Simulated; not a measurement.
**Magnetic state of GdIn3 from several starts**

Wanted: the moments of GdIn3 and the energy of each order that was tried.

Program: an electronic-structure code. Level of theory: PBEsol with U = 6 eV on Gd f; plane-wave spin-polarised DFT, collinear, default PAW files, self-consistent single point. Results are calculated unless marked as measured.

In doubt: couplings from runs with rigid moments are approximate, which bears on exchange couplings and what follows from them.

## 1. The starting structure

Symmetry: Pm-3m, No. 221, cubic system. Conventional cell: a = 4.639 Å, b = 4.639 Å, c = 4.639 Å, α = 90.00°, β = 90.00°, γ = 90.00°. Nearest to Gd lie 12 In at 3.28 Å. Nearest to In lie 4 Gd at 3.28 Å and 8 In at 3.28 Å. Farther neighbours are not listed.

## 2. Order 1, typed as ferro +

The first start has every moment pointing the same way.

input.yaml

```yaml
crystal:
  lattice:
    - [4.63934027, 0.0, 0.0]
    - [0.0, 4.63934027, 0.0]
    - [0.0, 0.0, 4.63934027]
  atoms:
    - { symbol: Gd, position: [0.0, 0.0, 0.0], spin: 7.0 }
    - { symbol: In, position: [0.5, 0.0, 0.5] }
    - { symbol: In, position: [0.0, 0.5, 0.5] }
    - { symbol: In, position: [0.5, 0.5, 0.0] }
magnetization:
  spin_polarized: true
kpoints:
  mp_grid: { grid: [10, 10, 10] }
hamiltonian:
  xc: pbesol
  hubbard: { sites: [{ species: Gd, l: f, u_eff: 6.0 }] }
scf:
  occupations: { method: fermi_dirac, width: 0.15 }
checkpoint:
  write: ground.run
  compress: false
  write_wavefunctions: false
  write_every: 100000
output:
  write_density: true
  write_potential: true
  elf: true
  volumetric_format: npy
```

Started as:

```console
$ dft run input.yaml --threads 4 --pin off --max-ram 8192MiB --backend cpu --events-out ev --progress --plain --runs-dir out
```

Numbers of over 12 decimals in the logs are rounded to 6 here.

Output:

```text
Gd: projections on atomic orbitals take those of the free atom [Kr 4d10] 4f7 5s2 5p6 5d1 6s2, of charge +0.00 (hamiltonian.pseudopotentials.projection_atoms); the dataset's partial waves leave at most 2.5e-4 of an orbital's norm unspanned inside its sphere
In: projections on atomic orbitals take those of the free atom [Kr] 4d10 5s2 5p1, of charge +0.00 (hamiltonian.pseudopotentials.projection_atoms); the dataset's partial waves leave at most 3.8e-6 of an orbital's norm unspanned inside its sphere
band count auto-derived: 40 (N_el = 57.0; filled up to band 29; 39 by the electrons, moments and atoms)
Engine: dft, aarch64-unknown-linux-gnu
Pseudopotentials: kind: paw
Pseudopotential: Gd, paw, valence charge 18, recommended cutoff 420 eV (normal), Gd.paw
Pseudopotential: In, paw, valence charge 13, recommended cutoff 420 eV (normal), In.paw
Functional definition: PBEsol
  exchange = pbesol_x
  correlation = pbesol_c
Crystal: 4 atoms, lattice volume = 99.855 Å³
Basis set: ecut = 420 eV, 1935 PW (Γ)
Bands: 40, of which v1, the nominal top of the filled ones, is band 29 counted from 1 (28 counted from 0)
Symmetry: 48 space group operations
Space group: Pm-3m (ITA 221), of the structure as read, at distance tolerance 4.6e-5 Å
Magnetic group: BNS 221.92 (UNI 1594), of the structure as read, at distance tolerance 4.6e-5 Å
k-points: 56 of 1000
Non-local potential: Gd, projectors of the file, l = 0: 3, l = 1: 2, l = 2: 2, l = 3: 3
Non-local potential: In, projectors of the file, l = 0: 2, l = 1: 2, l = 2: 2, l = 3: 2
PAW form: soft (Blöchl's): semilocal exchange-correlation on the pseudo side does not see the compensation charge
PAW frozen core: Gd, regenerated for the run's functional, and the local potential with it (the file was generated under x = pbe(κ = 0.804, μ = 0.219515), c = pbe(β = 0.066725))
PAW frozen core: In, regenerated for the run's functional, and the local potential with it (the file was generated under x = pbe(κ = 0.804, μ = 0.219515), c = pbe(β = 0.066725))
PAW one-centre angular grid: Gd, 590 points (default); XC on 64 Gauss nodes
PAW one-centre angular grid: In, 590 points (default); XC on 64 Gauss nodes
Initial density: superposition of atomic densities (chi_scale 0.1, normalization cell, long waves kept (reshape's long-wave potential 0.00 eV rms))
Starting moments: Σ|m| = 7 μB on 1 of 4 sites
Initial wavefunctions: pseudopotential atomic-orbital guess
Functional: x = pbesol(κ = 0.804, μ = 0.123457), c = pbesol(β = 0.046)
SCF iter   1: F=—  HF=-25806.383659 eV  |F-HF|=—  |Δ(HF+E_count)|=         —  Δρ=2.67e-2 (↑2.27e-2 ↓2.67e-2)  dr2=3.43e0  dr2_m=2.00e-1  M=7.017 μB ∫|m|=7.207 μB  β_m=0.30  ethr=3.10e-3  ⟨swp⟩=6.4  Hψ=17505  notcnv=0
Mixer restart at iter 1: flushing history
preconditioner: auto → Kerker (q_TF=auto, 2.485 Å⁻¹)  [metal: Δε(μ)=0.025 eV  Ē_g=13.778 eV  σ=0.150 eV  W_gap=0.04  n_scr=26 (ndim 8)  ℏωp=27.6 eV  f_vac=0.000  D(μ)=2.46/eV (n_scr^D=18)]
spin=Collinear: Kerker preconditioning applied to the charge; magnetization (m = ρ↑ − ρ↓) channel mixes plain (no charge-response kernel on spin).
SCF iter   2: F=—  HF=-25805.888227 eV  |F-HF|=—  |Δ(HF+E_count)|=   4.95e-1  Δρ=2.27e-2 (↑1.54e-2 ↓2.27e-2)  dr2=1.66e0  dr2_m=1.51e-1  M=7.057 μB ∫|m|=7.237 μB  β_m=0.65  ethr=3.10e-3  ⟨swp⟩=2.0  Hψ=6130  notcnv=0
SCF iter   3: F=—  HF=-25806.073071 eV  |F-HF|=—  |Δ(HF+E_count)|=   1.85e-1  Δρ=6.40e-3 (↑5.89e-3 ↓6.40e-3)  dr2=8.42e-2  dr2_m=2.34e-2  M=7.152 μB ∫|m|=7.313 μB  β_m=0.72  ethr=2.91e-3  ⟨swp⟩=2.6  Hψ=8930  notcnv=0
SCF iter   4: F=—  HF=-25806.058248 eV  |F-HF|=—  |Δ(HF+E_count)|=   1.48e-2  Δρ=3.20e-3 (↑3.20e-3 ↓1.34e-3)  dr2=1.32e-2  dr2_m=3.52e-3  M=7.155 μB ∫|m|=7.302 μB  β_m=0.64  ethr=1.48e-4  ⟨swp⟩=2.5  Hψ=10018  notcnv=0
SCF iter   5: F=—  HF=-25806.057389 eV  |F-HF|=—  |Δ(HF+E_count)|=   8.59e-4  Δρ=9.09e-4 (↑9.09e-4 ↓7.60e-4)  dr2=4.18e-3  dr2_m=1.30e-4  M=7.159 μB ∫|m|=7.306 μB  β_m=0.82  ethr=2.32e-5  ⟨swp⟩=2.0  Hψ=8414  notcnv=0
SCF iter   6: F=—  HF=-25806.057344 eV  |F-HF|=—  |Δ(HF+E_count)|=   4.51e-5  Δρ=2.23e-4 (↑1.93e-4 ↓2.23e-4)  dr2=3.26e-4  dr2_m=6.11e-7  M=7.161 μB ∫|m|=7.305 μB  β_m=0.91  ethr=7.33e-6  ⟨swp⟩=2.0  Hψ=8271  notcnv=0
SCF iter   7: F=—  HF=-25806.057262 eV  |F-HF|=—  |Δ(HF+E_count)|=   8.11e-5  Δρ=8.46e-5 (↑4.23e-5 ↓8.46e-5)  dr2=2.18e-5  dr2_m=1.26e-6  M=7.161 μB ∫|m|=7.305 μB  β_m=0.96  ethr=5.71e-7  ⟨swp⟩=2.0  Hψ=5465  notcnv=0
SCF iter   8: F=—  HF=-25806.057261 eV  |F-HF|=—  |Δ(HF+E_count)|=   9.60e-7  Δρ=2.39e-5 (↑1.55e-5 ↓2.39e-5)  dr2=1.35e-6  dr2_m=3.80e-8  M=7.161 μB ∫|m|=7.305 μB  β_m=0.98  ethr=3.82e-8  ⟨swp⟩=2.0  Hψ=7654  notcnv=0
SCF iter   9: F=—  HF=-25806.057262 eV  |F-HF|=—  |Δ(HF+E_count)|=   4.70e-7  Δρ=4.77e-6 (↑4.13e-6 ↓4.77e-6)  dr2=1.14e-7  dr2_m=1.70e-9  M=7.161 μB ∫|m|=7.305 μB  β_m=0.99  ethr=2.37e-9  ⟨swp⟩=2.3  Hψ=7452  notcnv=0
SCF iter  10: F=-25806.057262 eV  HF=-25806.057262 eV  |F-HF|=1.77e-9  |Δ(HF+E_count)|=   1.15e-8  Δρ=1.75e-6 (↑7.95e-7 ↓1.75e-6)  dr2=3.66e-9  dr2_m=1.09e-9  M=7.161 μB ∫|m|=7.305 μB  ethr=1.75e-10  ⟨swp⟩=1.5  Hψ=13625  notcnv=0
SCF 1 converged in 10 iterations: F = -25806.057262 eV  dr2 = 3.66e-9
  greatest PAW one-centre occupation: 0.998 electrons in one spin orbital (limit 2), on the Gd atom at site 0 (counted from 0), in its partial waves of l = 0
SCF converged after 10 iterations
Magnetization: 7.1607 μB (32.0803 up, 24.9197 down)
Absolute magnetization: 7.3027 μB (∫|ρ↑−ρ↓|, with the PAW one-centre terms)
Spin contamination: 0.0836 ħ² per cell (⟨S²⟩ above its minimum at these occupations)
Per-site moments (μB) at R_I (Å): [(7.130609, 1.353210), (-0.014053, 1.353210), (-0.014053, 1.353210), (-0.014053, 1.353210)]
Free energy (F): -25806.057262 eV
Harris-Foulkes:  -25806.057262 eV  (|F-HF|=1.77e-9)
Internal energy: -25805.929984 eV  (E = F + TS)
E sigma→0 (E₀):  -25805.993623 eV
Entropy (-TS):   -0.127278 eV (-31.819 meV/atom)
Fermi energy:    12.258416 eV
--- Per-component energies (eV) ---
  E_band       = -52.136941
  E_kinetic    = 1134.860324
  E_local      = -5042.806155  (includes V_loc(G=0)·N_el)
  E_nonlocal   = 1389.648177
  E_hartree    = 2023.935490
  E_xc         = -875.687160
  E_vxc        = -556.560771  (∫ρ·V_xc dr)
  E_hubbard    = 0.059456  (on-site DFT+U / exact-exchange correction)
  E_vhub       = -20.916047  (the Hubbard potential's part of the band-sum identity)
  E_paw        = -18592.314755  (= ΣΔE_a)
  E_vpaw       = -1004.235113  (= ΣTr[D̂ρ^β])
  E_aug_tail   = 0.000077  (compensation charges beyond the density's cutoff)
  E_ewald      = -5844.994317
  E_core_change = 1.368878  (= ΣΔE_core)
  E_smearing   = -0.127278  (= −TS)
  E_closure    = 0.000000  (closes the sum)
  Σ components = -25806.057262   (vs F -25806.057262, Δ=0.00e0)
--- Band table (eV; the first three rows and the last of 112) ---
  k-point 0 ↑: bands = [... 25 lower, 3.9601, 3.9642, 9.2558, 9.2558, 10.8105, 10.8105, 10.8105, 13.9949, ... 7 higher]
  k-point 1 ↑: bands = [... 25 lower, 3.9609, 3.9643, 8.7521, 9.3200, 10.8083, 10.8083, 11.1694, 13.8692, ... 7 higher]
  k-point 2 ↑: bands = [... 25 lower, 3.9632, 3.9647, 7.8180, 9.5135, 10.7908, 10.7908, 11.7752, 13.5406, ... 7 higher]
  k-point 55 ↓: bands = [... 25 lower, 10.2243, 14.4943, 15.1353, 15.1353, 15.1353, 15.1796, 15.1796, 15.1796, ... 7 higher]
Occupation matrices written to <dir>
```

Wall time 8.4 s (4 threads of Arm Neoverse V2, shared host); peak memory 0.77 GiB; 30 s of CPU time.

Reading the cycles: dr2 is the Hartree energy of the density residual (eV), the measure of convergence; HF is the Harris–Foulkes estimate of the energy, which meets the free energy F at convergence.

Site moment by atom:

```csv
atom,site moment (μB)
Gd1,7.13
In2,-0.01
In3,-0.01
In4,-0.01
```

The run ends ferromagnetic, with moments up to 7.13 μB.

Spin density in the ac plane at fractional y = 0.000, with atoms of Gd and In within 0.2 Å of it.

Ten even steps from '0' (0 e/Å³) to '9' (13 e/Å³), each cell a mean:
```
73000000000015
10000000000001
00000000000000
00000000000000
00000000000000
00000000000000
00000000000000
00000000000000
00000000000000
00000000000000
00000000000000
00000000000000
42000000000003
94000000000017
```
Columns run along a (4.6 Å), rows up along c (4.6 Å). Atoms in or near the plane, at fractional coordinates: Gd at (0.00, 0.00), In at (0.50, 0.50).

Valence density in the ac plane at fractional y = 0.000, with atoms of Gd and In within 0.2 Å of it. It is the smooth field of the valence electrons, not physical close to the nuclei.

Values in e/Å³, 14 rows by 14 columns, each cell a mean:
```
11  7  2  0  0  0  0  0  0  0  0  1  4  9
 5  3  1  0  0  0  0  0  0  0  0  1  2  4
 1  1  0  0  0  0  0  0  0  0  0  0  1  1
 0  0  0  0  0  0  0  0  0  0  0  0  0  0
 0  0  0  0  0  1  2  2  1  1  0  0  0  0
 0  0  0  0  1  2  5  7  4  1  0  0  0  0
 0  0  0  0  1  3  9 11  7  2  0  0  0  0
 0  0  0  0  1  3  7  9  5  2  0  0  0  0
 0  0  0  0  0  1  3  3  2  1  0  0  0  0
 0  0  0  0  0  0  1  1  1  0  0  0  0  0
 1  0  0  0  0  0  0  0  0  0  0  0  0  0
 3  2  1  0  0  0  0  0  0  0  0  0  1  2
 8  5  2  0  0  0  0  0  0  0  0  1  3  7
13  8  3  1  0  0  0  0  0  0  0  1  5 11
```
Columns run along a (4.6 Å), rows up along c (4.6 Å). Atoms in or near the plane, at fractional coordinates: Gd at (0.00, 0.00), In at (0.50, 0.50).

ELF in the ac plane at fractional y = 0.000, with atoms of Gd and In within 0.2 Å of it. It is the smooth field of the valence electrons, not physical close to the nuclei.

Ten even steps from '0' (0.00) to '9' (0.81), each cell a mean:
```
69941133211698
99721244321489
76312444432246
11123333333211
11243322333321
23433200133432
33433100023443
23433200023443
12343321233421
11133333333211
43213433342124
98521344421379
89831233311699
38941123211796
```
Columns run along a (4.6 Å), rows up along c (4.6 Å). Atoms in or near the plane, at fractional coordinates: Gd at (0.00, 0.00), In at (0.50, 0.50).

## 3. Order 2, typed as antiferro q=(1/2,1/2,1/2) +−

Wavevectors q are in fractions of the reciprocal vectors of the first cell as typed.

Opposed moments come next; the k mesh has the same density, so that energies compare.

This order needs a doubled cell of 8 atoms.

input.yaml, the sections that differ from step 2:

```yaml
crystal:
  lattice:
    - [9.27868054, 0.0, 0.0]
    - [4.63934027, 4.63934027, 0.0]
    - [4.63934027, 0.0, 4.63934027]
  atoms:
    - { symbol: Gd, position: [0.0, 0.0, 0.0], spin: 7.0 }
    - { symbol: Gd, position: [0.5, 0.0, 0.0], spin: -7.0 }
    - { symbol: In, position: [0.0, 0.0, 0.5] }
    - { symbol: In, position: [0.5, 0.0, 0.5] }
    - { symbol: In, position: [0.5, 0.5, 0.5] }
    - { symbol: In, position: [0.0, 0.5, 0.5] }
    - { symbol: In, position: [0.0, 0.5, 0.0] }
    - { symbol: In, position: [0.5, 0.5, 0.0] }
kpoints:
  mp_grid: { grid: [5, 10, 10] }
# magnetization, hamiltonian, scf, checkpoint: as in step 2
# output: removed
```

Output:

```text
[...]
Crystal: 8 atoms, lattice volume = 199.709 Å³
Basis set: ecut = 420 eV, 3839 PW (Γ)
Bands: 79, of which v1, the nominal top of the filled ones, is band 57 counted from 1 (56 counted from 0)
Symmetry: 48 space group operations
[...]
k-points: 28 of 500
[...]
Starting moments: Σ|m| = 14 μB on 2 of 8 sites
Starting magnetic order: antiferromagnet; a translation exchanges its spin sublattices: spin-degenerate at every k-point
[...]
SCF iter   1: F=—  HF=-51612.766903 eV  |F-HF|=—  |Δ(HF+E_count)|=         —  Δρ=2.48e-2 (↑2.48e-2 ↓2.48e-2)  dr2=6.86e0  dr2_m=4.04e-1  M=0.000 μB ∫|m|=14.404 μB  β_m=0.30  ethr=3.10e-3  ⟨swp⟩=6.3  Hψ=8311  notcnv=0  defer=2
[...]
SCF iter  10: F=-51612.123876 eV  HF=-51612.123876 eV  |F-HF|=8.95e-9  |Δ(HF+E_count)|=   1.89e-8  Δρ=1.77e-6 (↑1.77e-6 ↓1.77e-6)  dr2=1.14e-8  dr2_m=3.43e-9  M=0.000 μB ∫|m|=14.680 μB  ethr=8.77e-11  ⟨swp⟩=1.4  Hψ=6165  notcnv=0
SCF 1 converged in 10 iterations: F = -51612.123876 eV  dr2 = 1.14e-8
[...]
SCF converged after 10 iterations
Magnetization: 0.0000 μB (57.0000 up, 57.0000 down)
Absolute magnetization: 14.6847 μB (∫|ρ↑−ρ↓|, with the PAW one-centre terms)
[...]
Per-site moments (μB) at R_I (Å): [(7.151302, 1.353210), (-7.151302, 1.353210), (8.2244962577972575e-16, 1.353210), (-8.2244962577972575e-16, 1.353210), (-3.212841484548767e-16, 1.353210), (3.212841484548767e-16, 1.353210), (-2.906873201514113e-16, 1.353210), (2.906873201514113e-16, 1.353210)]
Free energy (F): -51612.123876 eV
[...]
Internal energy: -51611.869116 eV  (E = F + TS)
E sigma→0 (E₀):  -51611.996496 eV
Entropy (-TS):   -0.254759 eV (-31.845 meV/atom)
Fermi energy:    12.255569 eV
[...]
Occupation matrices written to <dir>
```

It took 12 s on 4 threads; peak memory 1.3 GiB; 45 s of CPU time.

Site moment by atom:

```csv
atom,site moment (μB)
Gd1,7.15
Gd2,-7.15
In3,0.00
In4,0.00
In5,0.00
In6,0.00
In7,0.00
In8,0.00
```

The run ends antiferromagnetic, with moments up to 7.15 μB, 1.17 meV an atom below the first run in free energy.

## 4. Order 3, typed as antiferro q=(0,0,1/2) +−

A self-consistent run from these starting moments shows which magnetic state they lead to.

The cell is doubled to 8 atoms to hold this order.

This run holds the same structure in another cell (a 9.279 → 4.639 Å, b 6.561 → 4.639 Å, c 6.561 → 9.279 Å, α 60.0 → 90.0°, β 45.0 → 90.0°, γ 45.0 → 90.0°).

input.yaml, the sections that differ from step 3:

```yaml
crystal:
  lattice:
    - [4.63934027, 0.0, 0.0]
    - [0.0, 4.63934027, 0.0]
    - [0.0, 0.0, 9.27868054]
  atoms:
    - { symbol: Gd, position: [0.0, 0.0, 0.0], spin: 7.0 }
    - { symbol: Gd, position: [0.0, 0.0, 0.5], spin: -7.0 }
    - { symbol: In, position: [0.5, 0.0, 0.25] }
    - { symbol: In, position: [0.5, 0.0, 0.75] }
    - { symbol: In, position: [0.0, 0.5, 0.25] }
    - { symbol: In, position: [0.0, 0.5, 0.75] }
    - { symbol: In, position: [0.5, 0.5, 0.0] }
    - { symbol: In, position: [0.5, 0.5, 0.5] }
kpoints:
  mp_grid: { grid: [10, 10, 5] }
# magnetization, hamiltonian, scf, checkpoint: as in step 3
```

Output:

```text
[...]
Crystal: 8 atoms, lattice volume = 199.709 Å³
Basis set: ecut = 420 eV, 3871 PW (Γ)
Bands: 79, of which v1, the nominal top of the filled ones, is band 57 counted from 1 (56 counted from 0)
Symmetry: 16 space group operations
[...]
k-points: 63 of 500
[...]
Starting moments: Σ|m| = 14 μB on 2 of 8 sites
[...]
Free energy (F): -51612.137332 eV
[...]
Internal energy: -51611.883277 eV  (E = F + TS)
E sigma→0 (E₀):  -51612.010304 eV
Entropy (-TS):   -0.254055 eV (-31.757 meV/atom)
Fermi energy:    12.248059 eV
[...]
Occupation matrices written to <dir>
[key lines of the parts left out:]
SCF converged after 10 iterations
Magnetization: 0.0000 μB (57.0000 up, 57.0000 down)
```

Run time: 22 s. Hardware: 4 threads; peak memory 1.9 GiB.

Site moment by atom:

```csv
atom,site moment (μB)
Gd1,7.17
Gd2,-7.17
In3,0.00
In4,0.00
In5,0.00
In6,0.00
In7,-0.01
In8,0.01
```

The run ends antiferromagnetic, with moments up to 7.17 μB, 2.85 meV an atom below the first run in free energy.

## 5. Run 4 (antiferro q=(0,1/2,1/2) +−)

A self-consistent run from these starting moments shows which magnetic state they lead to.

This order needs a doubled cell of 8 atoms.

This run holds the same structure in another cell (b 4.639 → 9.279 Å, c 9.279 → 6.561 Å, α 90.0 → 45.0°).

input.yaml, the sections that differ from step 4:

```yaml
crystal:
  lattice:
    - [4.63934027, 0.0, 0.0]
    - [0.0, 9.27868054, 0.0]
    - [0.0, 4.63934027, 4.63934027]
  atoms:
    - { symbol: Gd, position: [0.0, 0.0, 0.0], spin: 7.0 }
    - { symbol: Gd, position: [0.0, 0.5, 0.0], spin: -7.0 }
    - { symbol: In, position: [0.5, 0.75, 0.5] }
    - { symbol: In, position: [0.5, 0.25, 0.5] }
    - { symbol: In, position: [0.0, 0.0, 0.5] }
    - { symbol: In, position: [0.0, 0.5, 0.5] }
    - { symbol: In, position: [0.5, 0.25, 0.0] }
    - { symbol: In, position: [0.5, 0.75, 0.0] }
kpoints:
  mp_grid: { grid: [10, 5, 10] }
# magnetization, hamiltonian, scf, checkpoint: as in step 4
```

Output:

```text
[...]
Crystal: 8 atoms, lattice volume = 199.709 Å³
Basis set: ecut = 420 eV, 3891 PW (Γ)
Bands: 79, of which v1, the nominal top of the filled ones, is band 57 counted from 1 (56 counted from 0)
Symmetry: 16 space group operations
[...]
k-points: 72 of 500
[...]
Starting moments: Σ|m| = 14 μB on 2 of 8 sites
[...]
Free energy (F): -51612.147603 eV
[...]
Internal energy: -51611.895295 eV  (E = F + TS)
E sigma→0 (E₀):  -51612.021449 eV
Entropy (-TS):   -0.252309 eV (-31.539 meV/atom)
Fermi energy:    12.251990 eV
[...]
Occupation matrices written to <dir>
[key lines of the parts left out:]
SCF converged after 10 iterations
Magnetization: 0.0000 μB (57.0000 up, 57.0000 down)
```

Run time: 30 s. Hardware: 4 threads; peak memory 2.1 GiB; 1.9 min of CPU time.

The run ends antiferromagnetic, with moments up to 7.19 μB, 4.13 meV an atom below the first run in free energy.

## 6. Energies of the orders

Lowest of the starts tried; no proof of the ground state. Ranking, by row:

```csv
typed order,final state,order kept,energy over the lowest (meV an atom),energy (meV a magnetic atom),largest moment (μB),net moment (μB a cell),atoms
"antiferro q=(0,1/2,1/2) +-",antiferromagnetic,yes,0,0,7.189,0,8
"antiferro q=(0,0,1/2) +-",antiferromagnetic,yes,1.284,5.136,7.167,0,8
"antiferro q=(1/2,1/2,1/2) +-",antiferromagnetic,yes,2.966,11.86,7.151,0,8
ferro +,ferromagnetic,yes,4.135,16.54,7.131,7.161,4
```

## 7. Check by the couplings

Couplings from a run on the lowest state (rigid moments), the nearest shells, then any above a tenth of the largest J:

```csv
pair,distance (Å),mean J (meV),range within the shell (meV)
Gd–Gd,4.64,-0.575,0.099
Gd–Gd,6.56,-0.579,0
Gd–Gd,8.04,0.151,0
Gd–Gd,9.28,0.0146,0
```

With E = −Σ J e·e over ordered pairs, summed pair by pair out to 10.37 Å, the orders cost (meV a magnetic atom):

```csv
typed order,self-consistent,from the couplings
"antiferro q=(0,1/2,1/2) +-",0.0,0.0
"antiferro q=(0,0,1/2) +-",5.1,4.5
"antiferro q=(1/2,1/2,1/2) +-",11.9,9.9
ferro +,16.5,13.5
```

## 8. Results

| Property | Result |
| --- | --- |
| lowest state found | antiferromagnetic (typed antiferro q=(0,1/2,1/2) +−) |
| largest site moment in that state | 7.19 μB |
| net moment a cell in that state | 0 μB |
| next state | antiferromagnetic, 5.14 meV a magnetic atom higher |

What this shows: Of the runs that finished, the antiferromagnetic state from the start «antiferro q=(0,1/2,1/2) +−» lies lowest, with moments up to 7.19 μB, 5.1 meV a magnetic atom below the next, another antiferromagnetic state. The moments on Gd change by no more than 1 % between the orders, so they keep their size. The couplings rank the orders as the self-consistent runs do; the largest miss is 3.02 meV, on an order at 16.5 meV.

**Limits.** Only free energies at a smearing of 0.15 eV are compared; with states at the Fermi level the differences shift at zero width. Only 4 distinct collinear end states were compared; further patterns, canted and longer-period orders are not in the ranking. The cell is a computed entry of a database, at its computed volume; whether it is the phase that this substance takes at low temperature was not checked, so the results belong to this structure alone. The 4f shell is half filled, so it carries no orbital moment to first order.

[Logs and program files are shortened in this print: banners, set-up blocks, solver, clock and traceback lines can be left out without a mark of their own.]

[Logs are printed without paths, hosts, clocks, repeated set-up lines and the standing remarks that a program may print on its own settings, such as how far it seeks lower states.]

[Hosts, paths, dates, database ids (printed as entryN), source tags and the programs' standing remarks are cut or masked in the printed files.]

[Where a cell is said to come from a database of computed structures, the database is the Materials Project.]
